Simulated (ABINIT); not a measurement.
# BN (P6_3mc): G0W0 with ABINIT, start to end

Wanted: ground state, empty states, screening and self-energy for BN (P6_3mc).

Method: PBE and many-body steps on it, plane waves, in ABINIT 10.8.3.

The database entry behind the starting cell has ideal inner coordinates that were not refined, so it need not match the best structure at ambient conditions.

## 1. The structure

The structure is hexagonal, space group P6_3mc (No. 186). The conventional cell has a = 2.536 Å, b = 2.536 Å, c = 4.199 Å, α = 90.00°, β = 90.00°, γ = 120.00°. Nearest to B lie 4 N at 1.56 to 1.57 Å. Nearest to N lie 4 B at 1.56 to 1.57 Å. Farther neighbours and most contacts between anions are not listed.

As a file:

```cif
data_structure
_symmetry_space_group_name_H-M 'P 1'
_symmetry_Int_Tables_number 1
_cell_length_a 2.5360
_cell_length_b 2.5360
_cell_length_c 4.1990
_cell_angle_alpha 90.000
_cell_angle_beta 90.000
_cell_angle_gamma 120.000
_cell_volume 23.39
loop_
_atom_site_label
_atom_site_type_symbol
_atom_site_fract_x
_atom_site_fract_y
_atom_site_fract_z
_atom_site_occupancy
B1 B 0.66667 0.33333 0.00000 1
B2 B 0.33333 0.66667 0.50000 1
N3 N 0.66667 0.33333 0.37500 1
N4 N 0.33333 0.66667 0.87500 1
```

The cell and positions come from the Crystallography Open Database and are kept as given unless a step says otherwise. This is not the form that BN usually takes at ambient conditions.

## 2. Ground state

This step: ABINIT 10.8.3; DFT, PBE, plane waves, norm-conserving pseudopotentials.

The ground-state density comes first.

File run.abi:

```
acell 3*1.0 Angstrom
rprim 
  2.536000000002 -0.000000000000 0.000000000000
  -1.268000000000 2.196240423999 0.000000000000
  0.000000000000 0.000000000000 4.199000000000
ntypat 2
znucl 5 7
natom 4
typat 1 1 2 2
xred 
  0.666666666667 0.333333333333 0.000000000000
  0.333333333333 0.666666666667 0.500000000000
  0.666666666667 0.333333333333 0.375000000000
  0.333333333333 0.666666666667 0.875000000000
pp_dirpath "pseudos"
pseudos "B.upf, N.upf"
ecut 36
ngkpt 9 9 6
nshiftk 1
shiftk 0 0 0
kptopt 1
chksymbreak 0
nband 14
occopt 1
tolvrs 1e-10
nstep 60
prtwf 0
optforces 0
optstress 0
indata_prefix "in"
outdata_prefix "out"
tmpdata_prefix "tmp"
```

On the command line:

```
> OMP_NUM_THREADS=1 mpirun -n 4 abinit run.abi > log
```

Numbers of over 12 decimals in the logs are rounded to 6 here.

Log:

```text
.Version 10.8.3 of ABINIT. v10.8.2 released Aug 2026.

 Symmetries : space group P6_3 m c (#186); Bravais hP (primitive hexag.)
================================================================================
 Values of the parameters that define the memory need of the present run
     intxc =       0    ionmov =       0      iscf =       7    lmnmax =       4
     lnmax =       4     mgfft =      45  mpssoang =       2    mqgrid =    3001
     natom =       4  nloc_mem =       1    nspden =       1   nspinor =       1
    nsppol =       1      nsym =      12    n1xccc =    2501    ntypat =       2
    occopt =       1   xclevel =       2
-    mband =          14        mffmem =           1         mkmem =          12
       mpw =        1665          nfft =       32805          nkpt =          48
================================================================================
  Rough estimation (10% accuracy) of disk space for files :
================================================================================

--------------------------------------------------------------------------------
------------- Echo of variables that govern the present computation ------------
--------------------------------------------------------------------------------
 -outvars: echo values of preprocessed input variables --------
            acell      1.8897261259E+00  1.8897261259E+00  1.8897261259E+00 Bohr

      chksymbreak           0
             ecut      3.60000000E+01 Hartree
-          fftalg         312

              ixc     -101130
              kpt      0.00000000E+00  0.00000000E+00  0.00000000E+00
                       1.11111111E-01  0.00000000E+00  0.00000000E+00
                       2.22222222E-01  0.00000000E+00  0.00000000E+00
                       3.33333333E-01  0.00000000E+00  0.00000000E+00
                       4.44444444E-01  0.00000000E+00  0.00000000E+00
                       1.11111111E-01  1.11111111E-01  0.00000000E+00
                       2.22222222E-01  1.11111111E-01  0.00000000E+00
                       3.33333333E-01  1.11111111E-01  0.00000000E+00
                       4.44444444E-01  1.11111111E-01  0.00000000E+00
   [... 37 further rows ...]
                       3.33333333E-01  2.22222222E-01  5.00000000E-01
                       3.33333333E-01  3.33333333E-01  5.00000000E-01
         kptrlatt        9    0    0      0    9    0      0    0    6
          kptrlen      4.31311091E+01
P           mkmem          12
            natom           4
            nband          14
            ngfft          27      27      45
             nkpt          48
            nstep          60
             nsym          12
           ntypat           2
              occ      2.000000  2.000000  2.000000  2.000000  2.000000  2.000000
                       2.000000  2.000000  0.000000  0.000000  0.000000  0.000000
                       0.000000  0.000000
        optforces           0
        optstress           0
            prtwf           0
            rprim      2.5360000000E+00 -0.0000000000E+00  0.0000000000E+00
[...]
spgroup         186

           tolvrs      1.00000000E-10

             xred      6.6666666667E-01  3.3333333333E-01 -1.9428902931E-16
[...]
znucl        5.00000    7.00000

================================================================================

 chkinp: Checking input parameters for consistency.

================================================================================
== DATASET  1 ==================================================================
-   mpi_nproc: 4, omp_nthreads: 1 (-1 if OMP is not activated)

--- !DatasetInfo
iteration_state: {dtset: 1, }
dimensions: {natom: 4, nkpt: 48, mband: 14, nsppol: 1, nspinor: 1, nspden: 1, mpw: 1665, }
cutoff_energies: {ecut:  36.0, pawecutdg:  -1.0, }
electrons: {nelect:   1.60000000E+01, charge:   0.00000000E+00, occopt:   1.00000000E+00, tsmear:   1.00000000E-02, }

 Real(R)+Recip(G) space primitive vectors, cartesian coordinates (Bohr,Bohr^-1):
 R(1)=  4.7923455  0.0000000  0.0000000  G(1)=  0.2086661  0.1204734  0.0000000
 R(2)= -2.3961727  4.1502929  0.0000000  G(2)=  0.0000000  0.2409468  0.0000000
 R(3)=  0.0000000  0.0000000  7.9349600  G(3)=  0.0000000  0.0000000  0.1260246
 Unit cell volume ucvol=  1.5782348E+02 bohr^3
 Angles (23,13,12)=  9.00000000E+01  9.00000000E+01  1.20000000E+02 degrees

 getcut: wavevector=  0.0000  0.0000  0.0000  ngfft=  27  27  45
         ecut(hartree)=     36.000   => boxcut(ratio)=   2.01065

--- Pseudopotential description ------------------------------------------------
- B Generated using ONCVPSP code by D. R. Hamann
-  5.00000   3.00000  171031                  znucl, zion, pspdat
12 -101130 1 -1 1534                          pspcod,pspxc,lmax,lloc,mmax
     nproj     2     2
  pspatm : epsatm=    3.38844616
         --- l  ekb(1:nproj) -->
[...]
pspatm: atomic psp has been read  and splines computed

- N Generated using ONCVPSP code by D. R. Hamann
-  7.00000   5.00000  171031                  znucl, zion, pspdat
12 -101130 1 -1 1058                          pspcod,pspxc,lmax,lloc,mmax
     nproj     2     2
  pspatm : epsatm=    5.20977870
         --- l  ekb(1:nproj) -->
[...]
pspatm: atomic psp has been read  and splines computed

   2.75143196E+02                                ecore*ucvol(ha*bohr**3)
--------------------------------------------------------------------------------

_setup2: Arith. and geom. avg. npw (full set) are    1627.907    1627.882

================================================================================

--- !BeginCycle
iteration_state: {dtset: 1, }
solver: {iscf: 7, nstep: 60, nline: 4, wfoptalg: 0, }
tolerances: {tolvrs: 1.00E-10, }

     iter   Etot(hartree)      deltaE(h)  residm     vres2
 ETOT  1  -26.713641010364    -2.671E+01 9.063E-02 1.735E+02
 ETOT  2  -26.748592870799    -3.495E-02 2.705E-02 1.217E+02
 ETOT  3  -26.801932799192    -5.334E-02 7.255E-03 3.233E-01
 ETOT  4  -26.802099491032    -1.667E-04 5.879E-03 3.977E-03
 ETOT  5  -26.802100455237    -9.642E-07 2.834E-03 6.719E-05
 ETOT  6  -26.802100467839    -1.260E-08 1.711E-03 7.374E-07
 ETOT  7  -26.802100467974    -1.354E-10 1.806E-03 2.124E-08
 ETOT  8  -26.802100467981    -6.843E-12 1.014E-03 1.823E-10
 ETOT  9  -26.802100467981     7.461E-14 1.023E-03 3.206E-12

 At SCF step    9       vres2   =  3.21E-12 < tolvrs=  1.00E-10 =>converged.

--- !ResultsGS
iteration_state: {dtset: 1, }
comment   : Summary of ground state results
lattice_vectors:
- [  4.7923455,  -0.0000000,   0.0000000, ]
- [ -2.3961727,   4.1502929,   0.0000000, ]
- [  0.0000000,   0.0000000,   7.9349600, ]
lattice_lengths: [   4.79235,    4.79235,    7.93496, ]
lattice_angles: [ 90.000,  90.000, 120.000, ] # degrees, (23, 13, 12)
lattice_volume:   1.5782348E+02
convergence: {deltae:  7.461E-14, res2:  3.206E-12, residm:  1.023E-03, diffor:  0.000E+00, }
etotal    :  -2.68021005E+01
entropy   :   0.00000000E+00
fermie    :   3.12488712E-01
cartesian_stress_tensor: null
pressure_GPa: null
xred      :
- [  6.6667E-01,   3.3333E-01,  -1.9429E-16,  B]
- [  3.3333E-01,   6.6667E-01,   5.0000E-01,  B]
- [  6.6667E-01,   3.3333E-01,   3.7500E-01,  N]
- [  3.3333E-01,   6.6667E-01,   8.7500E-01,  N]
cartesian_forces: null
force_length_stats: {min: null, max: null, mean: null, }

 Integrated electronic density in atomic spheres:
 ------------------------------------------------
 Atom  Sphere_radius  Integrated_density
[...]
4        2.00000          5.76183285
================================================================================

 ----iterations are completed or convergence reached----

 Mean square residual over all n,k,spin=   58.890E-07; max=  10.228E-04
 reduced coordinates (array xred) for    4 atoms
       0.666666666667      0.333333333333     -0.000000000000
       0.333333333333      0.666666666667      0.500000000000
       0.666666666667      0.333333333333      0.375000000000
       0.333333333333      0.666666666667      0.875000000000
 rms dE/dt=  0.0000E+00; max dE/dt=  0.0000E+00; dE/dt below (all hartree)
    1       0.000000000000      0.000000000000      0.000000000000
    2       0.000000000000      0.000000000000      0.000000000000
    3       0.000000000000      0.000000000000      0.000000000000
    4       0.000000000000      0.000000000000      0.000000000000

 cartesian coordinates (angstrom) at end:
    1      1.268000     0.732080    -0.000000
    2      6.7e-13     1.464160     2.099500
    3      1.268000     0.732080     1.574625
    4      6.7e-13     1.464160     3.674125
 length scales=  1.889726125908  1.889726125908  1.889726125908 bohr
              =  1.000000000000  1.000000000000  1.000000000000 angstroms
 prteigrs : about to open file out_EIG
 Fermi (or HOMO) energy (hartree) =   0.31249   Average Vxc (hartree)=  -0.47604
 Eigenvalues (hartree) for nkpt=  48  k points:
 kpt#   1, nband= 14, wtk=  0.00206, kpt=  0.0000  0.0000  0.0000 (reduced coord)
  -0.44070   -0.28636   -0.09171    0.23406    0.23406    0.30340    0.31249    0.31249
   0.62503    0.62503    0.63131    0.67115    0.71650    0.75516
 prteigrs : prtvol=0 or 1, do not print more k-points.

--- !EnergyTerms
iteration_state     : {dtset: 1, }
comment             : Components of total free energy in Hartree
kinetic             :  1.88884884063389E+01
hartree             :  3.59763460113096E+00
xc                  : -8.76143221357566E+00
Ewald energy        : -2.63954347709457E+01
psp_core            :  1.74336037303814E+00
local_psp           : -1.37316921486962E+01
non_local_psp       : -2.14302471527134E+00
total_energy        : -2.68021004679809E+01
total_energy_eV     : -7.29322308037817E+02
band_energy         :  2.57482988735937E-01

== END DATASET(S) ==============================================================
================================================================================

 -outvars: echo values of variables after computation  --------
           etotal     -2.6802100468E+01
            nband          14
             nkpt          48
          spgroup         186
 [... the other variables as echoed above ...]

 Calculation completed.
```

It took 10 s on 4 MPI ranks of Arm Neoverse V1, shared host; peak memory 0.26 GiB.

This step gave:

- total energy: -729.3223 eV
- gap: 5.280 eV
- k of the valence top: 0, 0, 0
- k of the conduction bottom: 0.3333, 0.3333, 0
- least direct gap: 8.408 eV

The gap is indirect, with the least direct gap 3.13 eV higher.

(Continued in part 2 of 3.)

[Paths, hosts, dates, memory and timing lines, banners, echoed tables and standing remarks are left out of the program output.]

[Logs are printed without paths, hosts, clocks, repeated set-up lines and the standing remarks that a program may print on its own settings, such as how far it seeks lower states.]

[Runs of the session that timed out or met a known fault of the program may be left out.]

[Hosts, paths, dates, database ids (printed as entryN), source tags and the programs' standing remarks are cut or masked in the printed files.]

[G0W0 gaps are taken among the corrected bands and points alone; a level outside them can change the order at an edge.]

[Where the unnamed code stands beside ABINIT at settings called matched, ABINIT's density can come from a denser mesh and the files from another edition; pairs whose starting gaps differed by over 0.03 eV were left out, so agreement reads better than it is.]
